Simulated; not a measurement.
**Ga2SO (model structure): what the settings do to the optical spectrum**

Aim: to see which settings the spectrum of Ga2SO (model structure) depends on, and what each costs. The cell was made here by substitution or stacking, whether or not such a phase is known.

Program: an electronic-structure code. Level of theory: DFT, PBE, plane-wave PAW, default files, scalar-relativistic, independent-particle optical response without local fields. Results are calculated unless marked as measured.

## Step 1: The structure

The cell holds 4 atoms: 2 Ga, 1 S and 1 O. Its edges and angles: a = 3.325 Å, b = 3.325 Å, c = 32.229 Å, α = 90.0°, β = 90.0°, γ = 60.0°. The S of the upper face replaced by O in a single layer of GaS. Vacuum lies along c. The height across the vacuum is the one that the program set for its solve, not the one typed.

## Step 2: Relaxation

Spectra hang on bond lengths, so the cell is first brought to its minimum.

This step: DFT, PBE, plane-wave PAW, default files, scalar-relativistic, relaxation.

input.yaml

```yaml
crystal:
  lattice:
    - [3.32504061, 0.0, 0.0]
    - [1.66252031, 2.87956963, 0.0]
    - [0.0, 0.0, 20.56739631]
  atoms:
    - { symbol: Ga, position: [0.66666667, 0.66666667, 0.55464821] }
    - { symbol: Ga, position: [0.66666667, 0.66666667, 0.44535179] }
    - { symbol: S, position: [0.33333333, 0.33333333, 0.39754954] }
    - { symbol: O, position: [0.0, 0.0, 0.60245046] }
  periodic: [true, true, false]
kpoints:
  mp_grid: { grid: [9, 9, 1] }
scf:
  occupations: { method: fermi_dirac, width: 0.05 }
hamiltonian:
  xc: pbe
  pseudopotentials: { kind: paw }
output:
  forces: true
  stress: true
relax:
  f_tol: 0.02
  max_steps: 50
  cell: {}
```

Run with:

```
$ dft run input.yaml --threads 4 --pin off --max-ram 8192MiB --backend cpu --events-out ev --progress --plain --runs-dir out
```

Numbers of over 12 decimals in the logs are rounded to 6 here.

Output:

```text
[...]
cell:  # Å, volume = 318.0061 Å³
    - [3.375453, -2.930518349693276e-9, 0]
    - [1.687726, 2.923228, 0]
    - [0, 0, 32.228557]
  atoms:
    - { symbol: Ga, position: [0.666667, 0.666667, 0.362529] }
    - { symbol: Ga, position: [0.666667, 0.666667, 0.285471] }
    - { symbol: S, position: [0.333333, 0.333333, 0.248243] }
    - { symbol: O, position: [-2.422550403003085e-19, -1.4708403167720014e-17, 0.380102] }
[key lines of the parts left out:]
SCF converged after 7 iterations
Free energy (F): -9036.743265 eV
Fermi energy:    -5.359744 eV
P = ½ c Tr σ = 0.0071 N/m
```

The job ended after 16 s (4 threads of AMD EPYC 7R13 (Zen 3), shared host; peak memory 0.65 GiB; 56 s of CPU time).

With the open boundary the program solves in a cell lengthened to 32.2 Å along the normal; volumes below are of that cell.

Relaxation path:

| step | energy less that of the first step (eV) | largest force component (eV/Å) | volume (Å³) |
| --- | --- | --- | --- |
| 1 | 0.0000 | 5.2319 | 308.58 |
| 2 | -1.1200 | 1.0137 | 321.70 |
| 3 | -1.1851 | 0.2376 | 317.50 |
| 4 | -1.1880 | 0.0504 | 317.50 |
| 5 | -1.1881 | 0.0035 | 317.69 |
| 6* | -1.1912 | 0.0036 | 317.69 |
| 7 | -1.1912 | 0.0006 | 318.01 |
| 8* | -1.1913 | 0.0006 | 318.01 |

Relaxation steps marked * repeat the geometry before them on a plane-wave basis chosen anew for their cell, so energy and pressure can jump there.

The run keeps the 6 symmetry operations that it works with, so distortions that break them were not tested.

| cell as run | before | after | change |
| --- | --- | --- | --- |
| a (Å) | 3.325 | 3.375 | +1.5 % |
| b (Å) | 3.325 | 3.375 | +1.5 % |

The atoms that moved most (Å, along periodic axes as changes of fractional coordinates times the final cell, across vacuum about the mean position):

| atom | dx | dy | dz | length |
| --- | --- | --- | --- | --- |
| Ga1 | 0.000 | 0.000 | 0.276 | 0.276 |
| S3 | 0.000 | 0.000 | -0.176 | 0.176 |
| O4 | 0.000 | 0.000 | -0.141 | 0.141 |
| Ga2 | 0.000 | 0.000 | 0.041 | 0.041 |

The relaxation ends with a largest force component of 5.7e-4 eV/Å.

## Step 3: Spectrum

The spectrum is a sum over vertical transitions between filled and empty bands at the fixed density, so many empty bands are needed.

This step: DFT, PBE, plane-wave PAW, default files, scalar-relativistic, independent-particle optical response without local fields.

input.yaml

```yaml
crystal:
  lattice:
    - [3.3754525821, -2.9e-09, 0.0]
    - [1.6877262936, 2.9232276839, 0.0]
    - [0.0, 0.0, 32.2285568518]
  atoms:
    - { symbol: Ga, position: [0.6666666667, 0.6666666667, 0.3625294122] }
    - { symbol: Ga, position: [0.6666666667, 0.6666666667, 0.2854713962] }
    - { symbol: S, position: [0.3333333333, 0.3333333333, 0.2482432811] }
    - { symbol: O, position: [0.0, 0.0, 0.3801020035] }
  periodic: [true, true, false]
kpoints:
  mp_grid: { grid: [9, 9, 1] }
scf:
  occupations: { method: fixed }
hamiltonian:
  xc: pbe
  pseudopotentials: { kind: paw }
output:
  optics:
    e_range: [0, 10]
    de: 0.05
    sigma: 0.1
    nscf_kmesh: { grid: [18, 18, 1] }
    bands: { spectra_wanted_up_to: 10 }
```

Output:

```text
[...]
Crystal: 4 atoms, lattice volume = 318.006 Å³
Basis set: ecut = 420 eV, 6263 PW (Γ)
Bands: 23, of which v1, the nominal top of the filled ones, is band 19 counted from 1 (18 counted from 0)
[...]
k-points: 12 of 81 (time reversal used)
[...]
SCF 1 converged in 12 iterations: F = -9036.743299 eV  dr2 = 2.13e-12
[...]
SCF converged after 12 iterations
Free energy (F): -9036.743299 eV
[...]
Fermi energy:    -6.068214 eV
[...]
(head of the table of spectra)
# eps_inf(xx yy zz) = 2.365739 2.365739 2.306877
# eps_inf_bands = all
# eps_inf_summed_bands(xx yy zz) = 2.333403 2.333403 2.269490
# eps_inf_completed(xx yy zz) = 2.365739 2.365739 2.306877
# k_sum = mesh_cells
# eps2_relative_error = 0.0011
# eps_inf_relative_error = 0.0041
# f_sum_n_eff(xx yy zz) = 13.673395 13.673395 12.878983 of n_electrons = 38.000000
# f_sum_n_eff_momentum_only(xx yy zz) = 15.086664 15.086664 14.186093
# n_bands = 45
# n_bands_set_by = photon_energy
# valid_up_to_ev = 14.380026
# evaluated_top_ev = 35.150000
# all_electron_strengths = true
# band_completion = completed
# lanczos_steps = 9
# wanted_up_to_ev = 10.000000
# change_inside_cells = 0.0003 (estimated)
```

Elapsed: 44 s, on 4 threads; peak memory 1.3 GiB; 2.8 min of CPU time.

Numbers from this step:

```
static polarisability along x                         : 3.503 Å
onset (0.5 % absorbance, or the direct gap if higher) : 2.291 eV
strongest absorbance peak                             : 6.190 eV
peak absorbance                                       : 25.87 %
least direct gap on the mesh                          : 1.378 eV
bands summed                                          : 45
spectra valid up to                                   : 14.38 eV
program's estimate of the k-sum error in Im epsilon   : 0.11 %
electrons in the f-sum                                : 13.67
```

The absorbance of the free sheet, E ∥ x or y has structure finer than the step of the table below, so its rows give means over 0.25 eV, whole bins alone (the curve runs from 0 to 10 eV). Peaks (eV: height): 4.200: 14.1, 6.200: 25.8.

Table of absorbance of the free sheet, E ∥ x or y by photon energy; means over each step:

| photon energy (eV) | absorbance of the free sheet, E ∥ x or y (%) |
| --- | --- |
| 1.00 | 0 |
| 1.25 | 0.0615 |
| 1.50 | 0.391 |
| 1.75 | 0.302 |
| 2.00 | 0.214 |
| 2.25 | 0.491 |
| 2.50 | 1.92 |
| 2.75 | 1.78 |
| 3.00 | 2.47 |
| 3.25 | 5.90 |
| 3.50 | 5.94 |
| 3.75 | 5.47 |
| 4.00 | 8.39 |
| 4.25 | 11.8 |
| 4.50 | 6.30 |
| 4.75 | 5.75 |
| 5.00 | 10.0 |
| 5.25 | 16.3 |
| 5.50 | 18.7 |
| 5.75 | 19.7 |
| 6.00 | 22.5 |
| 6.25 | 23.5 |
| 6.50 | 17.4 |
| 6.75 | 15.9 |
| 7.00 | 17.2 |
| 7.25 | 16.5 |
| 7.50 | 14.8 |
| 7.75 | 14.3 |
| 8.00 | 11.5 |
| 8.25 | 10.3 |
| 8.50 | 10.3 |
| 8.75 | 9.39 |
| 9.00 | 10.2 |
| 9.25 | 9.81 |
| 9.50 | 9.65 |
| 9.75 | 8.91 |

## Step 4: Scissors of 1.5 eV

The gap is opened by hand; the transitions move up and the static response falls.

Edit input.yaml of step 3 so:

```diff
@@ -23,2 +23,3 @@
     sigma: 0.1
+    scissors: 1.5
     nscf_kmesh: { grid: [18, 18, 1] }
```

Output:

```text
[...]
Crystal: 4 atoms, lattice volume = 318.006 Å³
Basis set: ecut = 420 eV, 6263 PW (Γ)
Bands: 23, of which v1, the nominal top of the filled ones, is band 19 counted from 1 (18 counted from 0)
[...]
k-points: 12 of 81 (time reversal used)
[...]
SCF 1 converged in 12 iterations: F = -9036.743299 eV  dr2 = 2.13e-12
[...]
SCF converged after 12 iterations
Free energy (F): -9036.743299 eV
[...]
Fermi energy:    -6.068214 eV
[...]
(head of the table of spectra)
# eps_inf(xx yy zz) = 2.064221 2.064221 2.001917
# eps_inf_bands = all
# eps_inf_summed_bands(xx yy zz) = 2.026609 2.026609 1.958065
# eps_inf_completed(xx yy zz) = 2.064221 2.064221 2.001917
# k_sum = mesh_cells
# eps2_relative_error = 0.0012
# eps_inf_relative_error = 0.0043
# f_sum_n_eff(xx yy zz) = 13.115582 13.115582 12.193375 of n_electrons = 38.000000
# f_sum_n_eff_momentum_only(xx yy zz) = 14.530496 14.530496 13.456709
# n_bands = 39
# n_bands_set_by = photon_energy
# valid_up_to_ev = 13.848744
# evaluated_top_ev = 34.100000
# all_electron_strengths = true
# band_completion = completed
# lanczos_steps = 10
# wanted_up_to_ev = 10.000000
# change_inside_cells = 0.0005 (estimated)
```

It took 32 s on 4 threads; peak memory 1.2 GiB; 2 min of CPU time.

Numbers from this step:

| Property | Result |
| --- | --- |
| static polarisability along x | 2.729 Å |
| onset (0.5 % absorbance, or the direct gap if higher) | 2.878 eV |
| strongest absorbance peak | 7.688 eV |
| peak absorbance | 29.89 % |
| least direct gap on the mesh | 2.878 eV |
| bands summed | 39 |
| spectra valid up to | 13.85 eV |
| program's estimate of the k-sum error in Im epsilon | 0.12 % |
| electrons in the f-sum | 13.12 |

The absorbance of the free sheet has structure finer than the step of the table below, so its rows give means over 0.5 eV, whole bins alone (the curve runs from 0 to 10 eV). Peaks (eV: height): base run 4.20: 14.1, 6.20: 25.8; scissors of 1.5 eV 5.70: 18.1, 7.70: 29.8.

The runs together. Table of absorbance of the free sheet by photon energy; means over each step:

| photon energy (eV) | base run (%) | scissors of 1.5 eV (%) |
| --- | --- | --- |
| 1.0 | 0.00122 | 0 |
| 1.5 | 0.309 | 0 |
| 2.0 | 0.227 | 0 |
| 2.5 | 1.60 | 0.00269 |
| 3.0 | 3.03 | 0.608 |
| 3.5 | 5.92 | 0.398 |
| 4.0 | 8.92 | 2.52 |
| 4.5 | 7.06 | 4.42 |
| 5.0 | 10.2 | 8.24 |
| 5.5 | 18.4 | 11.7 |
| 6.0 | 22.9 | 9.17 |
| 6.5 | 18.1 | 12.7 |
| 7.0 | 17.0 | 22.2 |
| 7.5 | 15.0 | 26.7 |
| 8.0 | 11.9 | 21.3 |
| 8.5 | 9.95 | 19.8 |
| 9.0 | 9.99 | 17.4 |
| 9.5 | 9.45 | 13.8 |

The static polarisability goes from 3.50 to 2.73 Å, the least direct gap goes from 1.38 to 2.88 eV, the onset goes from 2.29 to 2.88 eV and the strongest peak goes from 6.19 to 7.69 eV, in 72 % of the base run's time.

## Step 5: Results

```json
{
 "static polarisability along x": "3.50 Å",
 "onset (0.5 % absorbance, or the direct gap if higher)": "2.29 eV",
 "strongest absorbance peak": "6.19 eV",
 "peak absorbance": "25.9 %"
}
```

**Reading.** The static polarisability moves in “scissors of 1.5 eV” (-22 %). The absorbance passes 0.5 % only at 2.29 eV, 0.91 eV above the least direct gap: the lowest transitions are weak or forbidden for this polarisation, or few states take part. Excitons and phonon-assisted transitions are missing, and so are local fields; PBE gaps are as a rule too small, which pulls the onset down and the polarisability up. In the base run ε includes the program's bounded estimate of what the bands above those summed add. In the base run the cell is 32.2 Å high, and the in-plane polarisability is (ε − 1) times that height over 4π; a run in another cell uses its own height.

[Logs are printed without paths, hosts, clocks, repeated set-up lines and the standing remarks that a program may print on its own settings, such as how far it seeks lower states.]

[Hosts, paths, dates, database ids (printed as entryN), source tags and the programs' standing remarks are cut or masked in the printed files.]
